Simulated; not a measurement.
# Collinear magnetic orders of LiMnO2

Aim: find out whether LiMnO2 carries moments, and which collinear order costs least.

Calculated with an electronic-structure code; LDA with U = 4 eV on Mn d; plane-wave spin-polarised DFT, collinear, default PAW files, self-consistent single point.

Most raw output is cut from this account.

**1. Starting point**

The structure is monoclinic, space group C2/m (No. 12). Conventional cell: a = 5.441 Å, b = 2.810 Å, c = 5.358 Å, α = 90.00°, β = 116.23°, γ = 90.00°. Nearest to Li lie 6 O at 2.09 to 2.26 Å. Mn has 6 O at 1.92 to 2.33 Å nearest. Nearest to O lie 3 Mn at 1.92 to 2.33 Å and 3 Li at 2.09 to 2.26 Å. Farther neighbours and most contacts between anions are not listed.

Coordinates:

```cif
data_structure
_symmetry_space_group_name_H-M 'C2/m'
_symmetry_Int_Tables_number 12
_cell_length_a 5.4407
_cell_length_b 2.8099
_cell_length_c 5.3578
_cell_angle_alpha 90.000
_cell_angle_beta 116.226
_cell_angle_gamma 90.000
_cell_volume 73.48
loop_
_atom_site_label
_atom_site_type_symbol
_atom_site_symmetry_multiplicity
_atom_site_Wyckoff_symbol
_atom_site_fract_x
_atom_site_fract_y
_atom_site_fract_z
_atom_site_occupancy
Li1 Li 2 d 0.00000 0.50000 0.50000 1
Mn1 Mn 2 a 0.00000 0.00000 0.00000 1
O1 O 4 i 0.72637 0.00000 0.23377 1
```

**2. Start 1: ferro +**

The first start has every moment pointing the same way.

Input file input.yaml:

```yaml
crystal:
  lattice:
    - [2.7203706519, -1.404937245, 0.0]
    - [2.7203706519, 1.404937245, 0.0]
    - [-2.3676886048, 0.0, 4.8062556516]
  atoms:
    - { symbol: Li, position: [0.5, 0.5, 0.5] }
    - { symbol: Mn, position: [0.0, 0.0, 0.0], spin: 4.5 }
    - { symbol: O, position: [0.72637246, 0.72637246, 0.23376538] }
    - { symbol: O, position: [0.27362754, 0.27362754, 0.76623462] }
magnetization:
  spin_polarized: true
kpoints:
  mp_grid: { grid: [10, 10, 6] }
hamiltonian:
  xc: lda
  hubbard: { sites: [{ species: Mn, l: d, u_eff: 4.0 }] }
scf:
  occupations: { method: fermi_dirac, width: 0.02 }
checkpoint:
  write: ground.run
  compress: false
  write_wavefunctions: false
  write_every: 100000
```

Command:

```sh
$ dft run input.yaml --threads 2 --pin off --max-ram 5120MiB --backend cpu --events-out ev --progress --plain --runs-dir out
```

Run time: 15 s. Hardware: 2 threads of Arm Neoverse V2, shared host; peak memory 0.5 GiB.

Site moment by atom:

```
atom  site moment (μB)
 Li1              0.00
 Mn2              3.29
  O3              0.05
  O4              0.05
```

The run ends ferromagnetic, with moments up to 3.29 μB.

**3. Run 2 (antiferro q=(1/2,1/2,0) +−)**

Wavevectors q are in fractions of the reciprocal vectors of the first cell as typed.

Now an order with opposed moments, at the same cutoff and smearing.

The shells start from the occupation matrices of the lowest run so far, in the hope that the orders share one orbital state.

The cell is doubled to 8 atoms to hold this order.

Input file input.yaml:

```yaml
crystal:
  lattice:
    - [5.4407413038, -2.80987449, 0.0]
    - [5.4407413038, 0.0, 0.0]
    - [-2.3676886048, 0.0, 4.8062556516]
  atoms:
    - { symbol: Li, position: [0.0, 0.5, 0.5] }
    - { symbol: Li, position: [0.5, 0.5, 0.5] }
    - { symbol: Mn, position: [0.0, 0.0, 0.0], spin: 4.5 }
    - { symbol: Mn, position: [0.5, 0.0, 0.0], spin: -4.5 }
    - { symbol: O, position: [0.0, 0.72637246, 0.23376538] }
    - { symbol: O, position: [0.5, 0.72637246, 0.23376538] }
    - { symbol: O, position: [0.0, 0.27362754, 0.76623462] }
    - { symbol: O, position: [0.5, 0.27362754, 0.76623462] }
magnetization:
  spin_polarized: true
kpoints:
  mp_grid: { grid: [5, 10, 6] }
hamiltonian:
  xc: lda
  hubbard:
    occupation_matrices:
      a1_more:
        matrix:
          - [0.998, 0.0004, 0.0, 0.0004, 0.0]
          - [0.0004, 0.9909, 0.0, -0.0068, 0.0]
          - [0.0, 0.0, 0.6194, 0.0, 0.2258]
          - [0.0004, -0.0068, 0.0, 0.9914, 0.0]
          - [0.0, 0.0, 0.2258, 0.0, 0.8633]
      a1_less:
        matrix:
          - [0.0828, -0.0124, 0.0, 0.006, 0.0]
          - [-0.0124, 0.108, 0.0, 0.026, 0.0]
          - [0.0, 0.0, 0.2198, 0.0, -0.087]
          - [0.006, 0.026, 0.0, 0.1171, 0.0]
          - [0.0, 0.0, -0.087, 0.0, 0.1341]
    sites:
      - { site: 2, l: d, u_eff: 4.0, starting_ns: [{ spin: up, occupation_matrix: a1_more }, { spin: down, occupation_matrix: a1_less }] }
      - { site: 3, l: d, u_eff: 4.0, starting_ns: [{ spin: up, occupation_matrix: a1_less }, { spin: down, occupation_matrix: a1_more }] }
scf:
  occupations: { method: fermi_dirac, width: 0.02 }
  lower_state_search: "off"
checkpoint:
  write: ground.run
  compress: false
  write_wavefunctions: false
  write_every: 100000
```

Run time: 11 s. Hardware: 2 threads; peak memory 0.68 GiB.

Site moment by atom:

```
atom  site moment (μB)
 Li1              0.00
 Li2              0.00
 Mn3              3.28
 Mn4             -3.28
  O5              0.05
  O6             -0.05
  O7              0.05
  O8             -0.05
```

The run ends antiferromagnetic, with moments up to 3.28 μB, 6.32 meV an atom below the first run in free energy.

**4. Start 3: antiferro q=(1/2,1/2,1/2) +−**

A self-consistent run from these starting moments shows which magnetic state they lead to.

To compare like with like, the orbital state of the lowest run so far is carried over.

This order needs a doubled cell of 8 atoms.

This run holds the same structure in another cell (c 5.358 → 5.020 Å, α 116.2 → 86.0°, β 113.1 → 79.0°).

Input file input.yaml:

```yaml
crystal:
  lattice:
    - [5.4407413038, -2.80987449, 0.0]
    - [5.4407413038, 0.0, 0.0]
    - [0.3526820471, -1.404937245, 4.8062556516]
  atoms:
    - { symbol: Li, position: [0.75, 0.5, 0.5] }
    - { symbol: Li, position: [0.25, 0.5, 0.5] }
    - { symbol: Mn, position: [0.0, 0.0, 0.0], spin: 4.5 }
    - { symbol: Mn, position: [0.5, 0.0, 0.0], spin: -4.5 }
    - { symbol: O, position: [0.88311731, 0.72637246, 0.23376538] }
    - { symbol: O, position: [0.38311731, 0.72637246, 0.23376538] }
    - { symbol: O, position: [0.61688269, 0.27362754, 0.76623462] }
    - { symbol: O, position: [0.11688269, 0.27362754, 0.76623462] }
magnetization:
  spin_polarized: true
kpoints:
  mp_grid: { grid: [9, 9, 9] }
hamiltonian:
  xc: lda
  hubbard:
    occupation_matrices:
      a1_more:
        matrix:
          - [0.9978, -0.0004, 0.0, 0.0, 0.0]
          - [-0.0004, 0.9885, 0.0, -0.0076, 0.0]
          - [0.0, 0.0, 0.6228, 0.0, 0.2272]
          - [0.0, -0.0076, 0.0, 0.9914, 0.0]
          - [0.0, 0.0, 0.2272, 0.0, 0.8585]
      a1_less:
        matrix:
          - [0.0823, -0.0082, 0.0, 0.0079, 0.0]
          - [-0.0082, 0.1177, 0.0, 0.0278, 0.0]
          - [0.0, 0.0, 0.2221, 0.0, -0.0834]
          - [0.0079, 0.0278, 0.0, 0.1149, 0.0]
          - [0.0, 0.0, -0.0834, 0.0, 0.1341]
    sites:
      - { site: 2, l: d, u_eff: 4.0, starting_ns: [{ spin: up, occupation_matrix: a1_more }, { spin: down, occupation_matrix: a1_less }] }
      - { site: 3, l: d, u_eff: 4.0, starting_ns: [{ spin: up, occupation_matrix: a1_less }, { spin: down, occupation_matrix: a1_more }] }
scf:
  occupations: { method: fermi_dirac, width: 0.02 }
  lower_state_search: "off"
checkpoint:
  write: ground.run
  compress: false
  write_wavefunctions: false
  write_every: 100000
```

Wall time 23 s (2 threads); peak memory 1.1 GiB.

Site moment by atom:

```
atom  site moment (μB)
 Li1              0.00
 Li2              0.00
 Mn3              3.28
 Mn4             -3.28
  O5              0.05
  O6             -0.05
  O7             -0.05
  O8              0.05
```

The run ends antiferromagnetic, with moments up to 3.28 μB, 6.70 meV an atom below the first run in free energy.

**5. Start 4: antiferro q=(0,1/2,0) +−**

The density is converged from the given moments; the state reached depends on that start.

To compare like with like, the orbital state of the lowest run so far is carried over.

The cell is doubled to 8 atoms to hold this order.

This run holds the same structure in another cell (a 6.123 → 3.062 Å, b 5.441 → 6.123 Å, c 5.020 → 5.358 Å, α 86.0 → 113.1°, β 79.0 → 113.1°, γ 27.3 → 54.6°).

Input file input.yaml:

```yaml
crystal:
  lattice:
    - [2.7203706519, -1.404937245, 0.0]
    - [5.4407413038, 2.80987449, 0.0]
    - [-2.3676886048, 0.0, 4.8062556516]
  atoms:
    - { symbol: Li, position: [0.5, 0.25, 0.5] }
    - { symbol: Li, position: [0.5, 0.75, 0.5] }
    - { symbol: Mn, position: [0.0, 0.0, 0.0], spin: 4.5 }
    - { symbol: Mn, position: [0.0, 0.5, 0.0], spin: -4.5 }
    - { symbol: O, position: [0.72637246, 0.36318623, 0.23376538] }
    - { symbol: O, position: [0.72637246, 0.86318623, 0.23376538] }
    - { symbol: O, position: [0.27362754, 0.13681377, 0.76623462] }
    - { symbol: O, position: [0.27362754, 0.63681377, 0.76623462] }
magnetization:
  spin_polarized: true
kpoints:
  mp_grid: { grid: [10, 5, 6] }
hamiltonian:
  xc: lda
  hubbard:
    occupation_matrices:
      a1_more:
        matrix:
          - [0.9978, -0.0005, 0.0, 0.0, 0.0]
          - [-0.0005, 0.9886, 0.0, -0.0075, 0.0]
          - [0.0, 0.0, 0.623, 0.0, 0.2269]
          - [0.0, -0.0075, 0.0, 0.9915, 0.0]
          - [0.0, 0.0, 0.2269, 0.0, 0.8586]
      a1_less:
        matrix:
          - [0.0826, -0.0082, 0.0, 0.0081, 0.0]
          - [-0.0082, 0.1177, 0.0, 0.0278, 0.0]
          - [0.0, 0.0, 0.2219, 0.0, -0.0832]
          - [0.0081, 0.0278, 0.0, 0.115, 0.0]
          - [0.0, 0.0, -0.0832, 0.0, 0.134]
    sites:
      - { site: 2, l: d, u_eff: 4.0, starting_ns: [{ spin: up, occupation_matrix: a1_more }, { spin: down, occupation_matrix: a1_less }] }
      - { site: 3, l: d, u_eff: 4.0, starting_ns: [{ spin: up, occupation_matrix: a1_less }, { spin: down, occupation_matrix: a1_more }] }
scf:
  occupations: { method: fermi_dirac, width: 0.02 }
  lower_state_search: "off"
checkpoint:
  write: ground.run
  compress: false
  write_wavefunctions: false
  write_every: 100000
```

It took 27 s on 2 threads; peak memory 0.97 GiB.

The run ends antiferromagnetic, with moments up to 3.26 μB, 15.0 meV an atom below the first run in free energy.

**6. Start 5: antiferro q=(0,1/2,1/2) +−**

The shells start from the occupation matrices of the lowest run so far, in the hope that the orders share one orbital state.

The cell is doubled to 8 atoms to hold this order.

This run holds the same structure in another cell (c 5.358 → 5.020 Å, α 113.1 → 79.0°, β 113.1 → 93.8°).

Input file input.yaml:

```yaml
crystal:
  lattice:
    - [2.7203706519, -1.404937245, 0.0]
    - [5.4407413038, 2.80987449, 0.0]
    - [0.3526820471, 1.404937245, 4.8062556516]
  atoms:
    - { symbol: Li, position: [0.5, 0.0, 0.5] }
    - { symbol: Li, position: [0.5, 0.5, 0.5] }
    - { symbol: Mn, position: [0.0, 0.0, 0.0], spin: 4.5 }
    - { symbol: Mn, position: [0.0, 0.5, 0.0], spin: -4.5 }
    - { symbol: O, position: [0.72637246, 0.24630354, 0.23376538] }
    - { symbol: O, position: [0.72637246, 0.74630354, 0.23376538] }
    - { symbol: O, position: [0.27362754, 0.75369646, 0.76623462] }
    - { symbol: O, position: [0.27362754, 0.25369646, 0.76623462] }
magnetization:
  spin_polarized: true
kpoints:
  mp_grid: { grid: [9, 5, 5] }
hamiltonian:
  xc: lda
  hubbard:
    occupation_matrices:
      a1_more:
        matrix:
          - [0.996, 0.0011, -0.0007, 0.0004, 0.0007]
          - [0.0011, 0.9873, -0.0037, -0.0064, 0.0033]
          - [-0.0007, -0.0037, 0.6222, -0.0024, 0.2255]
          - [0.0004, -0.0064, -0.0024, 0.9914, 0.0017]
          - [0.0007, 0.0033, 0.2255, 0.0017, 0.862]
      a1_less:
        matrix:
          - [0.0907, -0.0108, -0.001, 0.0056, -0.0004]
          - [-0.0108, 0.1204, -0.0039, 0.0249, -0.0019]
          - [-0.001, -0.0039, 0.2188, -0.0021, -0.0827]
          - [0.0056, 0.0249, -0.0021, 0.1191, -0.0011]
          - [-0.0004, -0.0019, -0.0827, -0.0011, 0.1343]
    sites:
      - { site: 2, l: d, u_eff: 4.0, starting_ns: [{ spin: up, occupation_matrix: a1_more }, { spin: down, occupation_matrix: a1_less }] }
      - { site: 3, l: d, u_eff: 4.0, starting_ns: [{ spin: up, occupation_matrix: a1_less }, { spin: down, occupation_matrix: a1_more }] }
scf:
  occupations: { method: fermi_dirac, width: 0.02 }
  lower_state_search: "off"
checkpoint:
  write: ground.run
  compress: false
  write_wavefunctions: false
  write_every: 100000
```

Run time: 21 s. Hardware: 2 threads; peak memory 0.8 GiB; 42 s of CPU time.

The run ends antiferromagnetic, with moments up to 3.27 μB, 15.1 meV an atom below the first run in free energy.

**7. Start 6: antiferro q=(0,1/2,0) +−**

The same order again, its shells started from the orbital state of the lowest run.

Input file input.yaml:

```yaml
crystal:
  lattice:
    - [2.7203706519, -1.404937245, 0.0]
    - [5.4407413038, 2.80987449, 0.0]
    - [-2.3676886048, 0.0, 4.8062556516]
  atoms:
    - { symbol: Li, position: [0.5, 0.25, 0.5] }
    - { symbol: Li, position: [0.5, 0.75, 0.5] }
    - { symbol: Mn, position: [0.0, 0.0, 0.0], spin: 4.5 }
    - { symbol: Mn, position: [0.0, 0.5, 0.0], spin: -4.5 }
    - { symbol: O, position: [0.72637246, 0.36318623, 0.23376538] }
    - { symbol: O, position: [0.72637246, 0.86318623, 0.23376538] }
    - { symbol: O, position: [0.27362754, 0.13681377, 0.76623462] }
    - { symbol: O, position: [0.27362754, 0.63681377, 0.76623462] }
magnetization:
  spin_polarized: true
kpoints:
  mp_grid: { grid: [10, 5, 6] }
hamiltonian:
  xc: lda
  hubbard:
    occupation_matrices:
      a1_more:
        matrix:
          - [0.996, 0.0011, -0.0006, 0.0004, 0.0007]
          - [0.0011, 0.9872, -0.0036, -0.0065, 0.0033]
          - [-0.0006, -0.0036, 0.6227, -0.0022, 0.2254]
          - [0.0004, -0.0065, -0.0022, 0.9913, 0.0016]
          - [0.0007, 0.0033, 0.2254, 0.0016, 0.862]
      a1_less:
        matrix:
          - [0.0907, -0.0109, -0.0009, 0.0055, -0.0005]
          - [-0.0109, 0.1204, -0.0039, 0.0249, -0.0019]
          - [-0.0009, -0.0039, 0.2188, -0.002, -0.0826]
          - [0.0055, 0.0249, -0.002, 0.119, -0.0011]
          - [-0.0005, -0.0019, -0.0826, -0.0011, 0.1341]
    sites:
      - { site: 2, l: d, u_eff: 4.0, starting_ns: [{ spin: up, occupation_matrix: a1_more }, { spin: down, occupation_matrix: a1_less }] }
      - { site: 3, l: d, u_eff: 4.0, starting_ns: [{ spin: up, occupation_matrix: a1_less }, { spin: down, occupation_matrix: a1_more }] }
scf:
  occupations: { method: fermi_dirac, width: 0.02 }
  lower_state_search: "off"
checkpoint:
  write: ground.run
  compress: false
  write_wavefunctions: false
  write_every: 100000
```

Run time: 27 s. Hardware: 2 threads; peak memory 0.97 GiB.

The run ends antiferromagnetic, with moments up to 3.26 μB, 15.0 meV an atom below the first run in free energy.

It ends on the same state as the earlier run of this order.

**8. Start 7: antiferro q=(1/2,1/2,1/2) +−**

The same order again, its shells started from the orbital state of the lowest run.

input.yaml, the sections that differ from step 7:

```yaml
crystal:
  lattice:
    - [5.4407413038, -2.80987449, 0.0]
    - [5.4407413038, 0.0, 0.0]
    - [0.3526820471, -1.404937245, 4.8062556516]
  atoms:
    - { symbol: Li, position: [0.75, 0.5, 0.5] }
    - { symbol: Li, position: [0.25, 0.5, 0.5] }
    - { symbol: Mn, position: [0.0, 0.0, 0.0], spin: 4.5 }
    - { symbol: Mn, position: [0.5, 0.0, 0.0], spin: -4.5 }
    - { symbol: O, position: [0.88311731, 0.72637246, 0.23376538] }
    - { symbol: O, position: [0.38311731, 0.72637246, 0.23376538] }
    - { symbol: O, position: [0.61688269, 0.27362754, 0.76623462] }
    - { symbol: O, position: [0.11688269, 0.27362754, 0.76623462] }
kpoints:
  mp_grid: { grid: [9, 9, 9] }
# magnetization, hamiltonian, scf, checkpoint: as in step 7
```

Elapsed: 41 s, on 2 threads; peak memory 1.7 GiB; 81 s of CPU time.

The run ends antiferromagnetic, with moments up to 3.28 μB, 6.70 meV an atom below the first run in free energy.

It ends on the same state as the earlier run of this order.

(Continued in part 2 of 2.)

[Logs and program files are shortened in this print: banners, set-up blocks, solver, clock and traceback lines can be left out without a mark of their own.]

[Logs are printed without paths, hosts, clocks, repeated set-up lines and the standing remarks that a program may print on its own settings, such as how far it seeks lower states.]

[Hosts, paths, dates, database ids (printed as entryN), source tags and the programs' standing remarks are cut or masked in the printed files.]

[Where a cell is said to come from a database of computed structures, the database is the Materials Project.]
